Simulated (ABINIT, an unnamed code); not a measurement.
**TaS2 (P6_3/mmc): zone-centre phonons**

Which modes does TaS2 (P6_3/mmc) have at the zone centre?

Method: DFT LDA, scalar-relativistic, plane waves, PseudoDojo norm-conserving pseudopotentials, in ABINIT 10.8.3.

## Step 1: Set-up

Symmetry: P6_3/mmc, No. 194, hexagonal system. The conventional cell has a = 3.268 Å, b = 3.268 Å, c = 11.490 Å, α = 90.00°, β = 90.00°, γ = 120.00°. Nearest to Ta lie 6 S at 2.44 Å. Nearest to S lie 3 Ta at 2.44 Å. Farther neighbours and most contacts between anions are not listed.

Structure file:

```cif
data_structure
_symmetry_space_group_name_H-M 'P 1'
_symmetry_Int_Tables_number 1
_cell_length_a 3.2679
_cell_length_b 3.2679
_cell_length_c 11.4905
_cell_angle_alpha 90.000
_cell_angle_beta 90.000
_cell_angle_gamma 120.000
_cell_volume 106.27
loop_
_atom_site_label
_atom_site_type_symbol
_atom_site_fract_x
_atom_site_fract_y
_atom_site_fract_z
_atom_site_occupancy
Ta1 Ta 0.00000 0.00000 0.25000 1
Ta2 Ta 0.00000 0.00000 0.75000 1
S3 S 0.33333 0.66667 0.11535 1
S4 S 0.66667 0.33333 0.61535 1
S5 S 0.33333 0.66667 0.38465 1
S6 S 0.66667 0.33333 0.88465 1
```

## Step 2: Relaxing the cell and atoms

The harmonic expansion needs vanishing forces, and a free crystal bears no stress, so cell and atoms are brought to rest. Stress is more sensitive to the basis than forces are: the last 3 Ha under the cutoff are smoothed with ecutsm, and the cutoff is raised above that of the later runs.

The starting cell comes from a relaxation made beforehand in the unnamed code (LDA, PseudoDojo NC).

Input file relax.abi:

```
# relaxation
ionmov 2
optcell 2
dilatmx 1.08
ntime 40
tolmxf 1.0d-05
tolvrs 1.0d-14
prtwf 0
prtden 0
chksymtnons 0

# basis, mesh and filling
ecut 32.0
ecutsm 3.0
ngkpt 9 9 2
nshiftk 1
shiftk 0.0 0.0 0.0
istwfk *1
occopt 7
tsmear 0.01
nband 35
nstep 100
diemac 1000000.0
prtebands 0
prtgsr 0
useylm 1

# cell and atoms
acell 6.175433791 6.175433791 21.71387693
rprim 
    1.0 0.0 0.0
    -0.5 0.8660254038 0.0
    0.0 0.0 1.0
ntypat 2
znucl 73 16
natom 6
typat 1 1 2 2 2 2
xred 
    0.0 0.0 0.25
    0.0 0.0 0.75
    1/3 2/3 0.1153539933
    2/3 1/3 0.6153539933
    1/3 2/3 0.3846460067
    2/3 1/3 0.8846460067
pp_dirpath "./pseudo"
pseudos "Ta.upf, S.upf"
```

Launch:

```console
OMP_NUM_THREADS=1 mpirun -n 4 abinit relax.abi > relax.log
```

Numbers of over 12 decimals in the logs are rounded to 6 here.

relax.abo, the main output file:

```text
[banners, grids, parts of the stress and lines that vanish by symmetry left out]
- input  file    -> relax.abi
- output file    -> relax.abo
- root for input  files -> relaxi
[...]
Symmetries : space group P6_3/m m c (#194); Bravais hP (primitive hexag.)
[...]
mpw =        7896          nfft =      155520          nkpt =          24
[...]
== DATASET  1 ==================================================================
[...]
cutoff_energies: {ecut:  32.0, pawecutdg:  -1.0, }
[...]
ETOT  1  -174.66898288874    -1.747E+02 7.393E-02 2.742E+02
 ETOT  2  -174.70895004559    -3.997E-02 2.970E-02 1.165E+03
 ETOT  3  -174.81378320421    -1.048E-01 9.106E-03 1.171E+01
 ETOT  4  -174.81476498328    -9.818E-04 3.734E-03 1.596E+00
 ETOT  5  -174.81484621189    -8.123E-05 1.979E-03 8.122E-03
[...]
At SCF step   12       vres2   =  1.16E-15 < tolvrs=  1.00E-14 =>converged.
[...]
sigma(1 1)= -4.18657231E-06  sigma(3 2)=  0.00000000E+00
  sigma(2 2)= -4.18657258E-06  sigma(3 1)=  0.00000000E+00
  sigma(3 3)= -7.09287298E-06  sigma(2 1)=  0.00000000E+00
[...]
convergence: {deltae:  2.842E-13, res2:  1.159E-15, residm:  1.766E-04, diffor: null, }
etotal    :  -1.74814847E+02
[...]
ETOT  1  -174.81475552514    -1.748E+02 8.634E-05 1.461E+00
[...]
At SCF step   11       vres2   =  2.94E-17 < tolvrs=  1.00E-14 =>converged.
[...]
sigma(1 1)= -1.99853240E-06  sigma(3 2)=  0.00000000E+00
  sigma(2 2)= -1.99853267E-06  sigma(3 1)=  0.00000000E+00
  sigma(3 3)= -4.37423244E-06  sigma(2 1)=  0.00000000E+00
[...]
convergence: {deltae: -2.274E-12, res2:  2.940E-17, residm:  2.740E-06, diffor: null, }
etotal    :  -1.74814848E+02
[...]
ETOT  1  -174.81465380829    -1.748E+02 2.877E-06 3.055E+00
[...]
At SCF step   11       vres2   =  7.57E-17 < tolvrs=  1.00E-14 =>converged.
[...]
sigma(1 1)=  9.33843579E-07  sigma(3 2)=  0.00000000E+00
  sigma(2 2)=  9.33843308E-07  sigma(3 1)=  0.00000000E+00
  sigma(3 3)= -9.16778454E-07  sigma(2 1)=  0.00000000E+00
[...]
convergence: {deltae: -3.610E-12, res2:  7.574E-17, residm:  3.784E-07, diffor: null, }
etotal    :  -1.74814849E+02
[...]
ETOT  1  -174.81479756437    -1.748E+02 4.168E-07 7.982E-01
[...]
At SCF step   11       vres2   =  8.47E-17 < tolvrs=  1.00E-14 =>converged.
[...]
sigma(1 1)=  2.14627233E-06  sigma(3 2)=  0.00000000E+00
  sigma(2 2)=  2.14627206E-06  sigma(3 1)=  0.00000000E+00
  sigma(3 3)=  3.36879995E-07  sigma(2 1)=  0.00000000E+00
[...]
convergence: {deltae: -3.666E-12, res2:  8.472E-17, residm:  4.163E-08, diffor: null, }
etotal    :  -1.74814850E+02
[...]
ETOT  1  -174.81446243843    -1.748E+02 2.695E-07 5.731E+00
[...]
sigma(1 1)=  4.58261907E-06  sigma(3 2)=  0.00000000E+00
  sigma(2 2)=  4.58261880E-06  sigma(3 1)=  0.00000000E+00
[...]
convergence: {deltae: -2.416E-12, res2:  1.794E-15, residm:  8.519E-09, diffor: null, }
etotal    :  -1.74814853E+02
[...]
ETOT  1  -174.81470999522    -1.748E+02 2.180E-07 1.936E+00
[...]
convergence: {deltae:  3.695E-13, res2:  5.812E-16, residm:  9.093E-10, diffor: null, }
etotal    :  -1.74814855E+02
[...]
ETOT  1  -174.81484979720    -1.748E+02 6.312E-08 4.509E-02
[...]
convergence: {deltae: -2.814E-12, res2:  6.445E-15, residm:  1.025E-10, diffor: null, }
etotal    :  -1.74814857E+02
[...]
ETOT  1  -174.81482521228    -1.748E+02 2.825E-05 5.359E-01
[...]
convergence: {deltae: -5.826E-12, res2:  9.549E-16, residm:  5.174E-11, diffor: null, }
etotal    :  -1.74814857E+02
[...]
ETOT  1  -174.81484095063    -1.748E+02 4.685E-08 2.673E-01
[...]
convergence: {deltae: -2.245E-12, res2:  1.964E-16, residm:  9.494E-12, diffor: null, }
etotal    :  -1.74814858E+02
[...]
ETOT  1  -174.81485458089    -1.748E+02 2.550E-09 4.911E-02
[...]
convergence: {deltae: -3.524E-12, res2:  7.285E-17, residm:  1.856E-12, diffor: null, }
etotal    :  -1.74814858E+02
[...]
ETOT  1  -174.81485735458    -1.748E+02 1.507E-09 3.614E-03
[...]
At SCF step    9       vres2   =  3.87E-15 < tolvrs=  1.00E-14 =>converged.
[...]
sigma(2 2)= -1.60441416E-07  sigma(3 1)=  0.00000000E+00
  sigma(3 3)= -2.20168388E-07  sigma(2 1)=  0.00000000E+00
[...]
convergence: {deltae:  4.832E-13, res2:  3.869E-15, residm:  5.753E-13, diffor: null, }
etotal    :  -1.74814858E+02
[...]
ETOT  1  -174.81485708647    -1.748E+02 5.272E-10 8.265E-03
[...]
ETOT  8  -174.81485762994     3.382E-12 4.782E-13 1.821E-13
 ETOT  9  -174.81485762994    -3.354E-12 6.449E-13 3.791E-15
 At SCF step    9       vres2   =  3.79E-15 < tolvrs=  1.00E-14 =>converged.
[...]
sigma(1 1)= -3.29542736E-08  sigma(3 2)=  0.00000000E+00
  sigma(2 2)= -3.29545434E-08  sigma(3 1)=  0.00000000E+00
  sigma(3 3)= -1.46657396E-08  sigma(2 1)=  0.00000000E+00
[...]
convergence: {deltae: -3.354E-12, res2:  3.791E-15, residm:  6.449E-13, diffor: null, }
etotal    :  -1.74814858E+02
[...]
At Broyd/MD step  12, gradients are converged :
[...]
sigma(1 1)= -3.29542736E-08  sigma(3 2)=  0.00000000E+00
  sigma(2 2)= -3.29545434E-08  sigma(3 1)=  0.00000000E+00
  sigma(3 3)= -1.46657396E-08  sigma(2 1)=  0.00000000E+00
[...]
- sigma(1 1)= -9.69548203E-04  sigma(3 2)=  0.00000000E+00
- sigma(2 2)= -9.69556140E-04  sigma(3 1)=  0.00000000E+00
- sigma(3 3)= -4.31480956E-04  sigma(2 1)=  0.00000000E+00
[...]
fcart      1.4530310450E-29 -2.5167235948E-29 -0.0000000000E+00
           strten     -3.2954273609E-08 -3.2954543368E-08 -1.4665739608E-08
================================================================================

[key lines of the parts left out:]
pressure_GPa:   7.9020E-04
Total energy (etotal) [Ha]= -1.74814857629944E+02
```

Elapsed: 14 min, on 4 MPI ranks of Arm Neoverse V2, shared host; 55 min of CPU time.

The steps of the relaxation:

| step | energy less that of the first step (eV) | largest force (eV/Å) | volume (Å³) |
| --- | --- | --- | --- |
| 1 | 0.0000 | 0.0011 | 106.27 |
| 2 | 0.0000 | 0.0089 | 106.32 |
| 3 | -0.0001 | 0.0181 | 106.40 |
| 4 | -0.0001 | 0.0204 | 106.44 |
| 5 | -0.0002 | 0.0205 | 106.60 |
| 6 | -0.0002 | 0.0127 | 106.72 |
| 7 | -0.0003 | 0.0013 | 106.77 |
| 8 | -0.0003 | 0.0034 | 106.76 |
| 9 | -0.0003 | 0.0038 | 106.74 |
| 10 | -0.0003 | 0.0022 | 106.73 |
| 11 | -0.0003 | 0.0005 | 106.73 |
| 12 | -0.0003 | 0.0000 | 106.74 |

| conventional cell, symmetrised | before | after | change |
| --- | --- | --- | --- |
| a (Å) | 3.268 | 3.269 | +0.0 % |
| b (Å) | 3.268 | 3.269 | +0.0 % |
| c (Å) | 11.490 | 11.535 | +0.4 % |
| volume (Å³/atom) | 17.71 | 17.79 | +0.4 % |

The relaxed structure:

```
Ta S
1.0
     3.26877    0.00000    0.00000
    -1.63438    2.83084    0.00000
     0.00000    0.00000   11.53504
Ta S
2 4
Direct
  0.00000 0.00000 0.25000
  0.00000 0.00000 0.75000
  0.33333 0.66667 0.11585
  0.66667 0.33333 0.61585
  0.33333 0.66667 0.38415
  0.66667 0.33333 0.88415
```

This step gave:

- volume per atom: 17.79 Å³
- pressure: 7.90e-4 GPa
- gap on the k-mesh: 0 eV

The volume changes by +0.4 % from the cell with which this run began.

## Step 3: Self-consistent run for the response

The response is built on these wavefunctions, so the potential is converged far more tightly than an energy would need. Occupations are smeared.

Input file gs.abi:

```
# ground state
tolvrs 1.0d-16
prtden 1
prtwf 1

# basis, mesh and filling
ecut 25.0
ngkpt 9 9 2
nshiftk 1
shiftk 0.0 0.0 0.0
istwfk *1
occopt 7
tsmear 0.01
nband 35
nstep 100
diemac 1000000.0
prtebands 0
prtgsr 0
useylm 1

# cell and atoms
acell 6.177076607 6.177076607 21.7980683
rprim 
    1.0 0.0 0.0
    -0.5 0.8660254038 0.0
    0.0 0.0 1.0
ntypat 2
znucl 73 16
natom 6
typat 1 1 2 2 2 2
xred 
    0.0 0.0 0.25
    0.0 0.0 0.75
    1/3 2/3 0.1158474573
    2/3 1/3 0.6158474573
    1/3 2/3 0.3841525427
    2/3 1/3 0.8841525427
pp_dirpath "./pseudo"
pseudos "Ta.upf, S.upf"
```

Launch:

```console
OMP_NUM_THREADS=1 mpirun -n 4 abinit gs.abi > gs.log
```

gs.abo, the main output file:

```text
[banners, grids, parts of the stress and lines that vanish by symmetry left out]
- input  file    -> gs.abi
- output file    -> gs.abo
- root for input  files -> gsi
[...]
Symmetries : space group P6_3/m m c (#194); Bravais hP (primitive hexag.)
[...]
mpw =        4325          nfft =       90000          nkpt =          24
[...]
== DATASET  1 ==================================================================
[...]
cutoff_energies: {ecut:  25.0, pawecutdg:  -1.0, }
[...]
ETOT  1  -174.66927580553    -1.747E+02 7.095E-02 1.610E+02
 ETOT  2  -174.71105761371    -4.178E-02 2.454E-02 6.493E+02
 ETOT  3  -174.81314049404    -1.021E-01 8.758E-03 8.979E+00
 ETOT  4  -174.81439772820    -1.257E-03 5.461E-03 8.581E-01
 ETOT  5  -174.81447200571    -7.428E-05 2.437E-03 8.220E-03
[...]
ETOT 12  -174.81447268757    -1.847E-12 6.779E-04 4.575E-16
 ETOT 13  -174.81447268757    -4.263E-13 5.045E-04 8.887E-17
 At SCF step   13       vres2   =  8.89E-17 < tolvrs=  1.00E-16 =>converged.
[...]
sigma(1 1)=  6.86946267E-06  sigma(3 2)=  0.00000000E+00
  sigma(2 2)=  6.86946240E-06  sigma(3 1)=  0.00000000E+00
  sigma(3 3)=  7.05638017E-06  sigma(2 1)=  0.00000000E+00
[...]
convergence: {deltae: -4.263E-13, res2:  8.887E-17, residm:  5.045E-04, diffor: null, }
etotal    :  -1.74814473E+02
[...]
sigma(1 1)=  6.86946267E-06  sigma(3 2)=  0.00000000E+00
  sigma(2 2)=  6.86946240E-06  sigma(3 1)=  0.00000000E+00
  sigma(3 3)=  7.05638017E-06  sigma(2 1)=  0.00000000E+00
[...]
- sigma(1 1)=  2.02106569E-01  sigma(3 2)=  0.00000000E+00
- sigma(2 2)=  2.02106561E-01  sigma(3 1)=  0.00000000E+00
- sigma(3 3)=  2.07605872E-01  sigma(2 1)=  0.00000000E+00
[...]
fcart      2.9060620900E-29  1.6778157299E-29  2.8234431575E-22
           strten      6.8694626689E-06  6.8694623989E-06  7.0563801663E-06
================================================================================

[key lines of the parts left out:]
pressure_GPa:  -2.0394E-01
```

Run time: 53 s. Hardware: 4 MPI ranks; 3.6 min of CPU time.

Read from the output:

- pressure: -0.2039 GPa

The cell stands at -0.20 GPa: the relaxation ran with a smoothed and higher cutoff, and the difference is a stress of the finite basis.

(Continued in part 2 of 4.)

[Host names and launcher messages were left out of these logs when they were recorded.]

[Logs are printed without paths, hosts, clocks, repeated set-up lines and the standing remarks that a program may print on its own settings, such as how far it seeks lower states.]

[Hosts, paths, dates, database ids (printed as entryN), source tags and the programs' standing remarks are cut or masked in the printed files.]
